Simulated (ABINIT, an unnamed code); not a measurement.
## How the form of the self-energy moves the gap of NaHO (P2_1/m)

Wanted: the gap of NaHO (P2_1/m) under several approximations, with cost.

Main program and level: ABINIT 10.8.3; LDA and many-body steps on it, plane waves.

Report form: the programs' logs are mostly left out.

**1. Starting point**

The structure is monoclinic, space group P2_1/m (No. 11). The conventional cell has a = 3.378 Å, b = 3.372 Å, c = 5.607 Å, α = 90.00°, β = 106.10°, γ = 90.00°. Na has 5 O at 2.27 to 2.42 Å nearest. Nearest to H lie 1 O at 0.97 Å. Nearest to O lie 1 H at 0.97 Å and 5 Na at 2.27 to 2.42 Å. Farther neighbours and most contacts between anions are not listed.

The cell and positions are those that the Materials Project relaxed with its own functionals (PBE, PBE+U or r2SCAN), kept fixed.

**2. Empty states on the mesh, 4×4×2 mesh, 207 bands**

This step: ABINIT 10.8.3; DFT, LDA, plane waves, norm-conserving pseudopotentials.

The sums over transitions need many empty states on a uniform mesh; this step solves for them.

The input, run.abi:

```
acell 3*1.0 Angstrom
rprim 
  3.377892849400 0.000000000000 0.000000000000
  0.000000000000 3.372063600000 0.000000000000
  -1.555168605400 0.000000000000 5.386956247000
ntypat 3
znucl 11 1 8
natom 6
typat 1 1 2 2 3 3
xred 
  0.667027160000 0.250000000000 0.818371550000
  0.332972840000 0.750000000000 0.181628450000
  0.959471820000 0.250000000000 0.419055050000
  0.040528180000 0.750000000000 0.580944950000
  0.146226840000 0.750000000000 0.759474810000
  0.853773160000 0.250000000000 0.240525190000
pp_dirpath "pseudos"
pseudos "Na.upf, H.upf, O.upf"
ecut 38
ngkpt 4 4 2
nshiftk 1
shiftk 0 0 0
kptopt 1
chksymbreak 0
irdden 1
istwfk *1
nband 207
prtvol 0
optdriver 6
gwr_task "HDIAGO"
paral_kgb 0
occopt 1
indata_prefix "in"
outdata_prefix "out"
tmpdata_prefix "tmp"
```

On the command line:

```
> OMP_NUM_THREADS=1 mpirun -n 4 abinit run.abi > log
```

Elapsed: 5.6 min, on 4 MPI ranks of Arm Neoverse V1, shared host; peak memory 4.8 GiB.

This step gave:

| Quantity | Value |
| --- | --- |
| gap | 2.933 eV |
| k of the valence top | 0, 0, 0 |
| k of the conduction bottom | 0, 0, 0 |
| least direct gap | 2.933 eV |
| k points computed | 18 |
| lowest point of the top converged band, above the valence top | 113.3583 eV |

On this mesh the gap is 2.933 eV.

The density comes from a self-consistent run that is not shown.

**3. Screening, 4×4×2 mesh, 90 bands, screening to 141.5 eV**

The RPA dielectric matrix is built and inverted for each q.

This step: RPA screening on LDA, plane waves, norm-conserving pseudopotentials.

run.abi, as its differences from that of step 2:

```diff
@@ -24,10 +24,11 @@
 chksymbreak 0
-irdden 1
 istwfk *1
-nband 207
-prtvol 0
-optdriver 6
-gwr_task "HDIAGO"
-paral_kgb 0
 occopt 1
+irdwfk 1
+optdriver 3
+nband 90
+ecuteps 5.2
+inclvkb 2
+awtr 1
+symchi 1
 indata_prefix "in"
```

Run time: 1.8 min. Hardware: 4 MPI ranks; peak memory 1.9 GiB.

Numbers from this step:

| Quantity | Value |
| --- | --- |
| ε∞ with local fields, on this mesh, along the program's q direction | 2.392 |
| the same without local fields | 2.635 |
| plasma frequency | 26.82 eV |
| plane waves in the screening matrix | 239 |

Local fields lower ε∞ by 9 %. On a Γ-centred mesh this coarse the value itself is usually too large, while a short band sum pulls it down.

**4. G0W0, Godby-Needs plasmon pole**

The self-energy is evaluated for the states that the input lists, and the levels follow from it, in one-shot runs by the linearised quasiparticle equation.

This step: G0W0 on LDA, plane waves, norm-conserving pseudopotentials.

run.abi, as its differences from that of step 3:

```diff
@@ -27,8 +27,15 @@
 irdwfk 1
-optdriver 3
+optdriver 4
 nband 90
+gwcalctyp 0
+ecutsigx 38
+symsigma 1
+nkptgw 1
+kptgw 
+  0.0000000000 0.0000000000 0.0000000000
+bdgw 
+  15 18
 ecuteps 5.2
-inclvkb 2
-awtr 1
-symchi 1
+irdscr 1
+ppmodel 1
 indata_prefix "in"
```

Wall time 8.2 s (4 MPI ranks); peak memory 1.2 GiB.

Numbers from this step:

```
G0W0 gap on the points computed              : 5.826 eV
starting gap on the mesh                     : 2.933 eV
k of the valence top                         : 0, 0, 0
k of the conduction bottom                   : 0, 0, 0
Z at the valence top                         : 0.791
Z at the conduction bottom                   : 0.867
least direct G0W0 gap on the computed points : 5.826 eV
```

The gap on the mesh goes from 2.93 eV to 5.83 eV, a correction of +2.89 eV.

**5. G0W0, Engel-Farid plasmon pole**

run.abi, as its differences from that of step 4:

```diff
@@ -39,3 +39,3 @@
 irdscr 1
-ppmodel 1
+ppmodel 4
 indata_prefix "in"
```

Run time: 6.3 s. Hardware: 4 MPI ranks; peak memory 1.4 GiB.

Numbers from this step:

```yaml
g0w0_gap_on_the_points_computed: 5.867 eV
starting_gap_on_the_mesh: 2.933 eV
k_of_the_valence_top: 0, 0, 0
k_of_the_conduction_bottom: 0, 0, 0
z_at_the_valence_top: 0.808
z_at_the_conduction_bottom: 0.877
least_direct_g0w0_gap_on_the_computed_points: 5.867 eV
```

Against G0W0 in ABINIT (4×4×2 mesh, 90 bands, screening to 141.5 eV, Godby-Needs plasmon pole), the gap moves by +0.041 eV.

**6. G0W0, Hybertsen-Louie plasmon pole**

run.abi, as its differences from that of step 5:

```diff
@@ -39,3 +39,3 @@
 irdscr 1
-ppmodel 4
+ppmodel 2
 indata_prefix "in"
```

The job ended after 8.1 s (4 MPI ranks; peak memory 1.2 GiB; 32 s of CPU time).

Numbers from this step:

* G0W0 gap on the points computed: 6.339 eV
* starting gap on the mesh: 2.933 eV
* k of the valence top: 0, 0, 0
* k of the conduction bottom: 0, 0, 0
* least direct G0W0 gap on the computed points: 6.339 eV

Against G0W0 in ABINIT (4×4×2 mesh, 90 bands, screening to 141.5 eV, Godby-Needs plasmon pole), the gap moves by +0.513 eV.

**7. One-shot Hartree-Fock**

This step: one-shot Hartree-Fock on LDA, plane waves, norm-conserving pseudopotentials.

run.abi, as its differences from that of step 6:

```diff
@@ -28,4 +28,4 @@
 optdriver 4
-nband 90
-gwcalctyp 0
+nband 20
+gwcalctyp 5
 ecutsigx 38
@@ -37,5 +37,4 @@
   15 18
-ecuteps 5.2
-irdscr 1
-ppmodel 2
+ixc_sigma 40
+fftgw 31
 indata_prefix "in"
```

Wall time 3.3 s (4 MPI ranks); peak memory 0.71 GiB; 13 s of CPU time.

This step gave:

```yaml
quasiparticle_gap_on_the_points_computed: 13.35 eV
starting_gap_on_the_mesh: 2.933 eV
k_of_the_valence_top: 0, 0, 0
k_of_the_conduction_bottom: 0, 0, 0
least_direct_quasiparticle_gap_on_the_computed_points: 13.35 eV
```

Against G0W0 in ABINIT (4×4×2 mesh, 90 bands, screening to 141.5 eV, Godby-Needs plasmon pole), the gap moves by +7.526 eV.

**8. Screening, 4×4×2 mesh, 90 bands, screening to 141.5 eV**

This step: RPA screening on LDA, plane waves, norm-conserving pseudopotentials.

run.abi, as its differences from that of step 7:

```diff
@@ -27,14 +27,14 @@
 irdwfk 1
-optdriver 4
-nband 20
-gwcalctyp 5
-ecutsigx 38
-symsigma 1
-nkptgw 1
-kptgw 
-  0.0000000000 0.0000000000 0.0000000000
-bdgw 
-  15 18
-ixc_sigma 40
-fftgw 31
+optdriver 3
+nband 90
+ecuteps 5.2
+inclvkb 2
+awtr 1
+symchi 1
+gwcalctyp 2
+nfreqre 16
+freqremax 40 eV
+nfreqim 8
+spmeth 1
+nomegasf 120
 indata_prefix "in"
```

Wall time 2.3 min (4 MPI ranks); peak memory 2.3 GiB.

Numbers from this step:

* ε∞ with local fields, on this mesh, along the program's q direction: 2.403
* the same without local fields: 2.647
* plasma frequency: 26.82 eV
* plane waves in the screening matrix: 239

**9. G0W0, contour deformation**

This step: G0W0 on LDA, plane waves, norm-conserving pseudopotentials.

run.abi, as its differences from that of step 8:

```diff
@@ -27,14 +27,14 @@
 irdwfk 1
-optdriver 3
+optdriver 4
 nband 90
+gwcalctyp 2
+ecutsigx 38
+symsigma 1
+nkptgw 1
+kptgw 
+  0.0000000000 0.0000000000 0.0000000000
+bdgw 
+  15 18
 ecuteps 5.2
-inclvkb 2
-awtr 1
-symchi 1
-gwcalctyp 2
-nfreqre 16
-freqremax 40 eV
-nfreqim 8
-spmeth 1
-nomegasf 120
+irdscr 1
 indata_prefix "in"
```

Wall time 6.6 s (4 MPI ranks); peak memory 1.9 GiB.

This step gave:

```
G0W0 gap on the points computed              : 5.76 eV
starting gap on the mesh                     : 2.933 eV
k of the valence top                         : 0, 0, 0
k of the conduction bottom                   : 0, 0, 0
least direct G0W0 gap on the computed points : 5.76 eV
```

Against G0W0 in ABINIT (4×4×2 mesh, 90 bands, screening to 141.5 eV, Godby-Needs plasmon pole), the gap moves by −0.066 eV.

**10. The runs together**

Times are wall times on 4 MPI ranks of Arm Neoverse V1, shared host, good to a factor of about two. A run's time includes the screening step that it read.

```
                               run   mesh  bands  screening cutoff (eV)  DFT gap (eV)  gap on the mesh (eV)  direct (eV)  ε∞ used     time
    G0W0, Godby-Needs plasmon pole  4×4×2     90                  141.5         2.933                 5.826        5.826     2.39  1.9 min
    G0W0, Engel-Farid plasmon pole  4×4×2     90                  141.5         2.933                 5.867        5.867     2.39  1.9 min
G0W0, Hybertsen-Louie plasmon pole  4×4×2     90                  141.5         2.933                 6.339        6.339     2.39  1.9 min
             one-shot Hartree-Fock  4×4×2      -                      -         2.933                13.352       13.352        -    3.3 s
         G0W0, contour deformation  4×4×2     90                  141.5         2.933                 5.760        5.760     2.40  2.4 min
```

**11. Summary of results**

```
G0W0, Godby-Needs plasmon pole     : 5.826 eV
G0W0, Engel-Farid plasmon pole     : 5.867 eV
G0W0, Hybertsen-Louie plasmon pole : 6.339 eV
one-shot Hartree-Fock              : 13.352 eV
G0W0, contour deformation          : 5.760 eV
known limits                       : not at the basis limit; coarse k mesh
```

In words: G0W0, Engel-Farid plasmon pole: +0.041 eV against G0W0, Godby-Needs plasmon pole. G0W0, Hybertsen-Louie plasmon pole: +0.513 eV against G0W0, Godby-Needs plasmon pole. One-shot Hartree-Fock: +7.526 eV against G0W0, Godby-Needs plasmon pole. G0W0, contour deformation: −0.066 eV against G0W0, Godby-Needs plasmon pole. Bare exchange alone opens the gap to 13.35 eV; against G0W0, correlation takes back 7.53 eV. Bands and cutoff are finite, so the gap is not at the basis limit. The miss can reach some tenths of an eV and take either sign; the mesh is an error of its own. In the G0W0 runs levels were corrected at 1 k point alone, so a gap called «on the mesh» is the least over those, and an edge elsewhere would be missed. The 4×4×2 mesh is coarse for this cell, which bears on the long-range parts of exchange and screening.

[Paths, hosts, dates, memory and timing lines, banners, echoed tables and standing remarks are left out of the program output.]

[Logs are printed without paths, hosts, clocks, repeated set-up lines and the standing remarks that a program may print on its own settings, such as how far it seeks lower states.]

[Runs of the session that timed out or met a known fault of the program may be left out.]

[Hosts, paths, dates, database ids (printed as entryN), source tags and the programs' standing remarks are cut or masked in the printed files.]

[G0W0 gaps are taken among the corrected bands and points alone; a level outside them can change the order at an edge.]

[Where the unnamed code stands beside ABINIT at settings called matched, ABINIT's density can come from a denser mesh and the files from another edition; pairs whose starting gaps differed by over 0.03 eV were left out, so agreement reads better than it is.]
